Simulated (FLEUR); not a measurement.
**HoN: parallel and opposed starts**

A self-consistent run ends on one state, which hangs on the start. Several orders of HoN are started in FLEUR and their energies compared.

Method: PBE with U = 6.7 eV, J = 0.7 eV on Ho f; all-electron FLAPW, Dirac cores, scalar-relativistic bands, in FLEUR MaX-R8.1.

## Step 1: The starting structure

It takes space group Fm-3m (No. 225, cubic). The conventional cell has a = 4.870 Å, b = 4.870 Å, c = 4.870 Å, α = 90.00°, β = 90.00°, γ = 90.00°. Ho has 6 N at 2.44 Å nearest. Nearest to N lie 6 Ho at 2.44 Å. Farther neighbours and most contacts between anions are not listed.

## Step 2: Start 1: ferro +

The parallel start is the test of whether parallel moments hold. The U counters the self-interaction that shrinks the moments of a localised shell.

The file n_mmp_mat seeds the f occupations with whole cubic orbitals by Hund's first rule, so that the U acts from the first pass. inpgen writes inp.xml from crystal.txt; cutoffs, mixing, functional, smearing and local orbitals are then set in the file. The k list default-1 (kpts.xml, not shown) is a Γ-centred 8×8×8 mesh; where the ranks do not divide the number of points, some are split in two of half the weight.

Input file inp.xml:

```
<?xml version="1.0" encoding="UTF-8" standalone="no"?>
<fleurInput fleurInputVersion="0.39">
   <comment>
      HoN
   </comment>
   <calculationSetup>
      <cutoffs Kmax="3.7" Gmax="11.1" GmaxXC="11.1" numbands="0"/>
      <scfLoop itmax="130" minDistance="0.0001" maxIterBroyd="15" imix="Anderson" alpha="0.05" precondParam="0.0" spinf="2.0" sdNocoIR="T"/>
      <coreElectrons ctail="T" frcor="F" kcrel="0" coretail_lmax="0"/>
      <xcFunctional name="pbe" relativisticCorrections="F"/>
      <magnetism jspins="2"/>
      <soc l_soc="F" theta="0.0" phi="0.0" spav="F"/>
      <expertModes spex="0" secvar="F"/>
      <geometryOptimization l_f="F" forcealpha="1.0" forcemix="BFGS" epsdisp="0.00001" epsforce="0.00001"/>
      <ldaU l_linMix="F" mixParam="0.05" spinf="1.0"/>
   </calculationSetup>
   <cell>
      <bzIntegration valenceElectrons="26.0" mode="hist" fermiSmearingEnergy="0.00110248">
         <kPointListSelection listName="default-1"/>
         <xi:include xmlns:xi="http://www.w3.org/2001/XInclude" href="kpts.xml"> </xi:include>
      </bzIntegration>
      <xi:include xmlns:xi="http://www.w3.org/2001/XInclude" href="sym.xml"> </xi:include>
      <bulkLattice scale="1.0">
         <bravaisMatrix>
            <row-1>    0.0000000000000000     4.6014831134009997     4.6014831134009997</row-1>
            <row-2>    4.6014831134009997     0.0000000000000000     4.6014831134009997</row-2>
            <row-3>    4.6014831134009997     4.6014831134009997     0.0000000000000000</row-3>
         </bravaisMatrix>
      </bulkLattice>
   </cell>
   <atomSpecies>
      <species name="Holmium (H4.000" element="Ho" atomicNumber="67">
         <mtSphere radius="2.8" gridPoints="925" logIncrement="0.014"/>
         <atomicCutoffs lmax="10" lnonsphr="8"/>
         <electronConfig flipSpins="F">
            <coreConfig>(1s1/2) (2s1/2) (2p1/2) (2p3/2) (3s1/2) (3p1/2) (3p3/2) (4s1/2) (3d3/2) (3d5/2) (4p1/2) (4p3/2) (4d3/2) (4d5/2)</coreConfig>
            <valenceConfig>(5s1/2) (5p1/2) (5p3/2) (6s1/2) (4f5/2) (4f7/2)</valenceConfig>
            <stateOccupation state="(4f5/2)" spinUp="3.0" spinDown="1.7142857142857"/>
            <stateOccupation state="(4f7/2)" spinUp="4.0" spinDown="2.2857142857143"/>
         </electronConfig>
         <energyParameters s="6" p="6" d="5" f="4"/>
         <ldaU l="3" U="6.7" J="0.7" l_amf="F"/>
         <lo type="SCLO" l="0" n="5" eDeriv="0"/>
         <lo type="SCLO" l="1" n="5" eDeriv="0"/>
      </species>
      <species name="Nitrogen (N)" element="N" atomicNumber="7">
         <mtSphere radius="1.62" gridPoints="537" logIncrement="0.02"/>
         <atomicCutoffs lmax="6" lnonsphr="4"/>
         <electronConfig flipSpins="F">
            <coreConfig>(1s1/2)</coreConfig>
            <valenceConfig>(2s1/2) (2p1/2) (2p3/2)</valenceConfig>
            <stateOccupation state="(2p1/2)" spinUp="0.500000" spinDown="0.500000"/>
            <stateOccupation state="(2p3/2)" spinUp="1.000000" spinDown="1.000000"/>
         </electronConfig>
         <energyParameters s="2" p="2" d="3" f="4"/>
      </species>
   </atomSpecies>
   <atomGroups>
      <atomGroup species="Holmium (H4.000">
         <relPos label="                   1">.0000000000 .0000000000 .0000000000</relPos>
         <force calculate="T" relaxXYZ="TTT"/>
      </atomGroup>
      <atomGroup species="Nitrogen (N)">
         <relPos label="                   2">1.000/2.000 1.000/2.000 1.000/2.000</relPos>
         <force calculate="T" relaxXYZ="TTT"/>
      </atomGroup>
   </atomGroups>
   <output dos="F" band="F" slice="F">
      <bandDOS minEnergy="-.5*Htr" maxEnergy="0.5*Htr" sigma="0.015" storeEVData="T"/>
      <plotting iplot="0" polar="F">
         <plot TwoD="T" vec1="  1.0  0.0  0.0" vec2="  0.0  1.0  0.0" vec3="  0.0  0.0  1.0" zero="  0.0  0.0  0.0" file="plot"/>
      </plotting>
      <moessbauerParams electricFieldGradient="F" isomerShift="F" coreHyperfine="F" valenceHyperfine="F"/>
   </output>
</fleurInput>
```

Input file crystal.txt:

```
HoN
&input film=F cartesian=F /
0.00000000000  2.43500000000  2.43500000000
2.43500000000  0.00000000000  2.43500000000
2.43500000000  2.43500000000  0.00000000000
1.8897261246
1.0 1.0 1.0

2
67 0.00000000000  0.00000000000  0.00000000000 : 4.000
7 0.50000000000  0.50000000000  0.50000000000

&kpt div1=8 div2=8 div3=8 gamma=T /
```

Launch:

```sh
> OMP_NUM_THREADS=1 inpgen -f crystal.txt > inpgen.log  # inp.xml is then edited as shown
> OMP_NUM_THREADS=1 mpirun -n 4 fleur_MPI > fleur.log
```

Output:

```text
Welcome to FLEUR        (www.flapw.de)
      MaX-Release 8.1          (www.max-centre.eu)

 ========== k-point set info ==========
 Selected k-point list: default-1
 k-point list type: mesh
 0 x 0 x 0
 Number of k points: 32

 ------------Calculation Setup---------------------------
 Number of MPI-tasks      :            4
 Number of PE/node        :            4
 Number of OMP-threads    :            1
 k-points in parallel     :            4
 pe's per k-point         :            1
 No of k-point loops      :            8
 Eigenvalue solver        :       lapack
 Number of basis functions:          188
 Approximate size of matrices (H+S) per k-point:         0.001 GB
 --------------------------------------------------------
 Iteration:     1   Distance:      73.58697696 me/bohr^3
 Iteration:     2   Distance:      62.56564924 me/bohr^3
 Iteration:     3   Distance:      57.99556883 me/bohr^3
 Iteration:     4   Distance:      40.71167273 me/bohr^3
 Iteration:     5   Distance:      29.69076621 me/bohr^3
 Iteration:     6   Distance:       4.98749184 me/bohr^3
 Iteration:     7   Distance:       4.27247517 me/bohr^3
 Iteration:     8   Distance:       1.56392405 me/bohr^3
 Iteration:     9   Distance:       1.34338920 me/bohr^3
 Iteration:    10   Distance:       0.47992544 me/bohr^3
 Iteration:    11   Distance:       0.43028855 me/bohr^3
 Iteration:    12   Distance:       0.03438874 me/bohr^3
 Iteration:    13   Distance:       0.03468524 me/bohr^3
 Iteration:    14   Distance:       0.01204362 me/bohr^3
 Iteration:    15   Distance:       0.00101655 me/bohr^3
 Iteration:    16   Distance:       0.00098144 me/bohr^3
 Iteration:    17   Distance:       0.00077600 me/bohr^3
 Iteration:    18   Distance:       0.00027392 me/bohr^3
 Iteration:    19   Distance:       0.00012875 me/bohr^3
 Iteration:    20   Distance:       0.00009569 me/bohr^3

 ********************************************************************
 Run finished successfully
 Stop message:
   all done
 ********************************************************************

--- out.xml (last complete iteration) ---
<iteration numberForCurrentRun="   20" overallNumber="   20">
         [... left out ...]
         <bandgap value="0.0148649297" units="eV"/>
         <sumValenceSingleParticleEnergies value="-2.6929440820" units="Htr"/>
         <FermiEnergy value="0.3511336176" units="Htr"/>
         <valenceDensity>
            <mtCharges spin="1">
               <mtCharge atomType="1" total="11.7186550" s="1.1106890" p="3.0851912" d="0.4857003" f="7.0199684"/>
               <mtCharge atomType="2" total="1.9608357" s="0.6656921" p="1.2915666" d="0.0030015" f="0.0004702"/>
            </mtCharges>
            <mtCharges spin="2">
               <mtCharge atomType="1" total="7.7103328" s="1.1064061" p="3.0736913" d="0.4443662" f="3.0683550"/>
               <mtCharge atomType="2" total="1.9932976" s="0.6693614" p="1.3208075" d="0.0026204" f="0.0004205"/>
            </mtCharges>
            <spinDependentCharge spin="1" total="15.0000000" interstitial="1.3205093" mtSpheres="13.6794907"/>
            <spinDependentCharge spin="2" total="11.0000000" interstitial="1.2963696" mtSpheres="9.7036304"/>
            <totalCharge value="26.0000000000"/>
         </valenceDensity>
         [... left out ...]
         <allElectronCharges>
            <spinDependentCharge spin="1" total="39.0000000" interstitial="1.3205112" mtSpheres="37.6794888"/>
            <spinDependentCharge spin="2" total="35.0000000" interstitial="1.2963717" mtSpheres="33.7036283"/>
            <totalCharge value="73.9999999939"/>
         </allElectronCharges>
         <magneticMomentsInMTSpheres units="muBohr">
            <globalMagMoment atomType="1" vec="0.00000   0.00000   4.00832"/>
            <localMagMoment atomType="1" vec="0.00000   0.00000   4.00832"/>
            <globalMagMoment atomType="2" vec="0.00000   0.00000  -0.03246"/>
            <localMagMoment atomType="2" vec="0.00000   0.00000  -0.03246"/>
         </magneticMomentsInMTSpheres>
         <moessbauerParams unitsHFF="kG" unitsIS="e/bohr^3" unitsEFG="Htr/bohr^2">
         </moessbauerParams>
         <totalEnergy value="   -12683.4540024158" units="Htr">
            <sumOfEigenvalues value="    -7773.3792280090">
               <coreElectrons value="-7770.6862839269"/>
               <valenceElectrons value="-2.6929440820"/>
            </sumOfEigenvalues>
            <densityCoulombPotentialIntegral value="-21359.6922643118"/>
            <densityEffectivePotentialIntegral value="-21724.0315295760"/>
            <chargeDenXCDenIntegral value="-278.7720756430"/>
            <FockExchangeEnergyValence value="0.0000000000"/>
            <FockExchangeEnergyCore value="0.0000000000"/>
            <atomTypeDependentContributions atomType="1">
               <electronNucleiInteractionDifferentMTs value="15579.5993950215"/>
               <MadelungTerm value="-30.6398789816"/>
            </atomTypeDependentContributions>
            <atomTypeDependentContributions atomType="2">
               <electronNucleiInteractionDifferentMTs value="62.9176031473"/>
               <MadelungTerm value="-3.4684748060"/>
            </atomTypeDependentContributions>
            <dftUCorrection value="-1.1372557725"/>
            <tkbTimesEntropy value="0.0000088569"/>
            <freeEnergy value="-12683.4540112727"/>
            <extrapolationTo0K value="-12683.4540068442"/>
         </totalEnergy>
         <ldaUDensityMatrix>
            <densityMatrixFor spin="1" atomType="1" uIndex="1" l="3" U="6.70000000" J="0.70000000">
               (+1.00507,+0.00000) (+0.00000,+0.00000) (+0.00000,+0.00000) (+0.00000,+0.00000) (+0.00447,+0.00000) (+0.00000,+0.00000) (+0.00000,+0.00000)
               (+0.00000,+0.00000) (+0.99788,+0.00000) (+0.00000,+0.00000) (+0.00000,+0.00000) (+0.00000,+0.00000) (+0.00143,+0.00000) (+0.00000,+0.00000)
               (+0.00000,+0.00000) (+0.00000,+0.00000) (+1.00277,+0.00000) (+0.00000,+0.00000) (+0.00000,+0.00000) (+0.00000,+0.00000) (+0.00447,+0.00000)
               (+0.00000,+0.00000) (+0.00000,+0.00000) (+0.00000,+0.00000) (+1.00854,+0.00000) (+0.00000,+0.00000) (+0.00000,+0.00000) (+0.00000,+0.00000)
               (+0.00447,+0.00000) (+0.00000,+0.00000) (+0.00000,+0.00000) (+0.00000,+0.00000) (+1.00277,+0.00000) (+0.00000,+0.00000) (+0.00000,+0.00000)
               (+0.00000,+0.00000) (+0.00143,+0.00000) (+0.00000,+0.00000) (+0.00000,+0.00000) (+0.00000,+0.00000) (+0.99788,+0.00000) (+0.00000,+0.00000)
               (+0.00000,+0.00000) (+0.00000,+0.00000) (+0.00447,+0.00000) (+0.00000,+0.00000) (+0.00000,+0.00000) (+0.00000,+0.00000) (+1.00507,+0.00000)
            </densityMatrixFor>
            <densityMatrixFor spin="2" atomType="1" uIndex="1" l="3" U="6.70000000" J="0.70000000">
               (+0.38951,+0.00000) (+0.00000,+0.00000) (+0.00000,+0.00000) (+0.00000,+0.00000) (-0.47154,+0.00000) (+0.00000,+0.00000) (+0.00000,+0.00000)
               (+0.00000,+0.00000) (+0.49952,+0.00000) (+0.00000,+0.00000) (+0.00000,+0.00000) (+0.00000,+0.00000) (+0.49875,+0.00000) (+0.00000,+0.00000)
               (+0.00000,+0.00000) (+0.00000,+0.00000) (+0.63302,+0.00000) (+0.00000,+0.00000) (+0.00000,+0.00000) (+0.00000,+0.00000) (-0.47154,+0.00000)
               (+0.00000,+0.00000) (+0.00000,+0.00000) (+0.00000,+0.00000) (+0.02426,+0.00000) (+0.00000,+0.00000) (+0.00000,+0.00000) (+0.00000,+0.00000)
               (-0.47154,+0.00000) (+0.00000,+0.00000) (+0.00000,+0.00000) (+0.00000,+0.00000) (+0.63302,+0.00000) (+0.00000,+0.00000) (+0.00000,+0.00000)
               (+0.00000,+0.00000) (+0.49875,+0.00000) (+0.00000,+0.00000) (+0.00000,+0.00000) (+0.00000,+0.00000) (+0.49952,+0.00000) (+0.00000,+0.00000)
               (+0.00000,+0.00000) (+0.00000,+0.00000) (-0.47154,+0.00000) (+0.00000,+0.00000) (+0.00000,+0.00000) (+0.00000,+0.00000) (+0.38951,+0.00000)
            </densityMatrixFor>
         </ldaUDensityMatrix>
         <ldaUDensityMatrixConvergence>
            <distance spin="1" distance="0.000000"/>
            <distance spin="2" distance="0.000000"/>
         </ldaUDensityMatrixConvergence>
         <densityConvergence units="me/bohr^3">
            <chargeDensity spin="1" distance="0.0000638641"/>
            <chargeDensity spin="2" distance="0.0000582327"/>
            <overallChargeDensity distance="0.0000760399"/>
            <spinDensity distance="0.0000956936"/>
         </densityConvergence>
      </iteration>
```

Elapsed: 12 s, on 4 MPI ranks of Arm Neoverse V1, shared host; peak memory 0.22 GiB.

This step gave:

- free energy: -345134.3660 eV
- program's band gap on this mesh (in a metal only a level spacing): 0.01486 eV
- magnetization: 4 μB
- final state: ferromagnetic
- largest moment: 4.008 μB

After 20 cycles the largest moment stands at 4.01 μB.

(Continued in part 2 of 3.)

[Logs and program files are shortened in this print: banners, set-up blocks, solver, clock and traceback lines can be left out without a mark of their own.]

[Logs are printed without paths, hosts, clocks, repeated set-up lines and the standing remarks that a program may print on its own settings, such as how far it seeks lower states.]

[Hosts, paths, dates, database ids (printed as entryN), source tags and the programs' standing remarks are cut or masked in the printed files.]

[Where a cell is said to come from a database of computed structures, the database is the Materials Project.]
